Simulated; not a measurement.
# Bilayer T-CrTe2: surface electronic structure, part 3 of 3

Aim: the bands that angle-resolved photoemission would see on bilayer T-CrTe2, and the vacuum level.

DFT, PBEsol, plane-wave PAW, default files, scalar-relativistic (the session's first sound run).

So far, work function, upper face (eV): step 3 (relaxing the atoms, PBEsol) 5.13; step 4 (layer-resolved bands, DOS and potential, PBEsol) 5.13; step 5 (with spin–orbit coupling, PBEsol spin-orbit) 5.08; step 6 (density and potential on the grid, PBEsol) 5.13.

In doubt: warnings of the run leave room for a lower electronic state (steps 3, 4, 6, 7), so energies may not be the lowest and differences between runs may mislead.

### Step 7. Maps in the surface zone

Analysers record intensity over the zone at fixed energy, so the same weights are taken on a square grid of wave vectors.

input.yaml reads:

```yaml
crystal:
  lattice:
    - [3.8632595898, 0.0, 0.0]
    - [-1.9316297949, 3.3456809462, 0.0]
    - [0.0, 0.0, 24.2729875447]
  atoms:
    - { symbol: Te, position: [0.6666666667, 0.3333333333, 0.6752866726] }
    - { symbol: Cr, position: [0.0, 0.0, 0.6152509771], spin: 3.0 }
    - { symbol: Te, position: [0.3333333333, 0.6666666667, 0.5542122557] }
    - { symbol: Te, position: [0.6666666667, 0.3333333333, 0.4457877443] }
    - { symbol: Cr, position: [0.0, 0.0, 0.3847490229], spin: 3.0 }
    - { symbol: Te, position: [0.3333333333, 0.6666666667, 0.3247133274] }
magnetization:
  spin_polarized: true
kpoints:
  mp_grid: { grid: [12, 12, 1] }
scf:
  occupations: { method: fermi_dirac, width: 0.05 }
  n_extra_bands: 10
hamiltonian:
  xc: pbesol
  pseudopotentials: { kind: paw }
output:
  forces: true
  write_potential: true
  volumetric_format: []
  eigenstates:
    kpoints:
      - [0.2843066, -0.261962, 0.0]
      - [0.3439477, -0.2917825, 0.0]
      - [0.4035888, -0.3216031, 0.0]
      - [0.46323, -0.3514236, 0.0]
      - [-0.4771289, -0.3812442, 0.0]
      - [-0.4174878, -0.4110647, 0.0]
      # [... 161 more points ...]
      - [-0.0596411, 0.0298206, 0.0]
      - [0.0, 0.0, 0.0]
    e_range: [-3.0, 1.5]
    unfold:
      supercell_matrix: [[1, 0, 0], [0, 1, 0], [0, 0, 1]]
      layers:
        axis: 3
        edges: [0.159921, 0.415268, 0.415368, 0.584631, 0.584731, 0.840079]
```

On the command line:

```
> dft run input.yaml --threads 4 --pin off --max-ram 14336MiB --backend cpu --events-out ev --progress --plain --runs-dir out
```

Run time: 83 s. Hardware: 4 threads of Arm Neoverse V2, shared host; peak memory 2.6 GiB; 5.4 min of CPU time.

A(k, E = +0.00 eV), top over kx and ky. Zero: Fermi level; centre [0, 0, 0]; axes [1, 0, 0], [0, 1, 0].

Ten even steps from '_' (0.22 eV⁻¹) to '@' (4.08 eV⁻¹):
```
--==..--..__::==....__::--::__....==::__..--..==--
****....==....::====::______::====::....==....****
==**..__--::____....__________....____::--__..**==
==**..__--..__......__________......__..--__..**==
**++__..==....--==::--..__..--::==--....==..__++**
----..--____::::..____..::..____..::::____--..----
##::..______--__....::******::....__--______..::##
....________--__::**@@++++++@@**::__--________....
__::________--::%%**--++::++--**%%::--________::__
..==______--::++**++==========++**++::--______==..
==::..::::__::==**--++++**++++--**==::__::::..::==
..__..==....==##++++**::..::**++++##==....==..__..
____..==....++##==++::______::++==##++....==..____
..__..==....==##++++**::..::**++++##==....==..__..
==::..::::__::==**--++++**++++--**==::__::::..::==
..==______--::++**++==========++**++::--______==..
__::________--::%%**--++::++--**%%::--________::__
....________--__::**@@++++++@@**::__--________....
##::..______--__....::******::....__--______..::##
----..--____::::..____..::..____..::::____--..----
**++__..==....--==::--..__..--::==--....==..__++**
==**..__--..__......__________......__..--__..**==
==**..__--::____....__________....____::--__..**==
****....==....::====::______::====::....==....****
--==..--..__::==....__::--::__....==::__..--..==--
```
Columns: kx (Å⁻¹) from -1.16 to 1.16; rows upwards: ky (Å⁻¹) from -1.16 to 1.16.

A(k, E = -0.50 eV), top over kx and ky. Zero: Fermi level; centre [0, 0, 0]; axes [1, 0, 0], [0, 1, 0].

Values in eV⁻¹, 12 rows by 16 columns, each cell a mean:
```
2.52 2.57 2.03 2.31 2.50 1.68 2.42 3.30 3.30 2.42 1.68 2.50 2.31 2.03 2.57 2.52
2.58 3.20 1.72 2.72 3.90 2.74 2.29 2.34 2.34 2.29 2.74 3.90 2.72 1.72 3.20 2.58
2.52 2.69 2.32 2.25 1.97 1.86 2.52 3.53 3.53 2.52 1.86 1.97 2.25 2.32 2.69 2.52
2.74 3.55 2.28 2.90 2.78 2.85 2.59 2.65 2.65 2.59 2.85 2.78 2.90 2.28 3.55 2.74
2.14 2.27 2.37 3.45 2.48 3.00 2.67 2.84 2.84 2.67 3.00 2.48 3.45 2.37 2.27 2.14
3.15 3.03 1.61 2.75 2.31 2.76 3.05 3.40 3.40 3.05 2.76 2.31 2.75 1.61 3.03 3.15
3.15 3.03 1.61 2.75 2.31 2.76 3.05 3.40 3.40 3.05 2.76 2.31 2.75 1.61 3.03 3.15
2.14 2.27 2.37 3.45 2.48 3.00 2.67 2.84 2.84 2.67 3.00 2.48 3.45 2.37 2.27 2.14
2.74 3.55 2.28 2.90 2.78 2.85 2.59 2.65 2.65 2.59 2.85 2.78 2.90 2.28 3.55 2.74
2.52 2.69 2.32 2.25 1.97 1.86 2.52 3.53 3.53 2.52 1.86 1.97 2.25 2.32 2.69 2.52
2.58 3.20 1.72 2.72 3.90 2.74 2.29 2.34 2.34 2.29 2.74 3.90 2.72 1.72 3.20 2.58
2.52 2.57 2.03 2.31 2.50 1.68 2.42 3.30 3.30 2.42 1.68 2.50 2.31 2.03 2.57 2.52
```
Columns: kx (Å⁻¹) from -1.16 to 1.16; rows upwards: ky (Å⁻¹) from -1.16 to 1.16.

Levels are drawn here with a half width of 0.08 eV, so heights of A(k,E) don't compare between steps with other widths.

In the map at +0.00 eV the intensity peaks 0.52 Å⁻¹ from the map's centre (the map runs past the first zone), and 44 % of the points pass 30 % of that peak; the grid step of 0.10 Å⁻¹ is coarse against sharp contours.

### Step 8. Summary of results

| Item | Value |
| --- | --- |
| work function | 5.13 eV |

The Fermi level of bilayer T-CrTe2 lies 5.13 eV below the vacuum. At 21.2 eV the valence spectrum has its highest listed peaks within 10.8 eV at 0.8 eV (Te 5p), 1.8 eV (Te 5p) and 4.2 eV (Te 5p). At 1486.7 eV the valence spectrum has its highest listed peaks within 13 eV at 0.8 eV (Te 5p), 1.8 eV (Te 5p), 4.3 eV (Te 5p) and 10.4 eV (Te 5s). The shell named is the one with most of the intensity, cross sections included, not always the one with most states there. In the main run, from 1486.7 eV towards hard X-rays the Te 5s share grows by 12 points, as its cross section falls more slowly with photon energy than those of the shells it gains on. With spin-orbit coupling on, the work function moves from 5.13 to 5.08 eV. The state is magnetic, reached from one typed start. The structure comes from a computed Materials Project entry, not from a measurement. The in-plane lattice is the parent's, not this functional's own. Small or evenly spaced maxima in the DOS and spectra can be ripples of the k-mesh.

[Logs are printed without paths, hosts, clocks, repeated set-up lines and the standing remarks that a program may print on its own settings, such as how far it seeks lower states.]

[Hosts, paths, dates, database ids (printed as entryN), source tags and the programs' standing remarks are cut or masked in the printed files.]

[Maps of the electrostatic potential energy from the program leave out the sawtooth potential of an applied field or a dipole correction, so their vacuum need not be flat; work functions include it.]
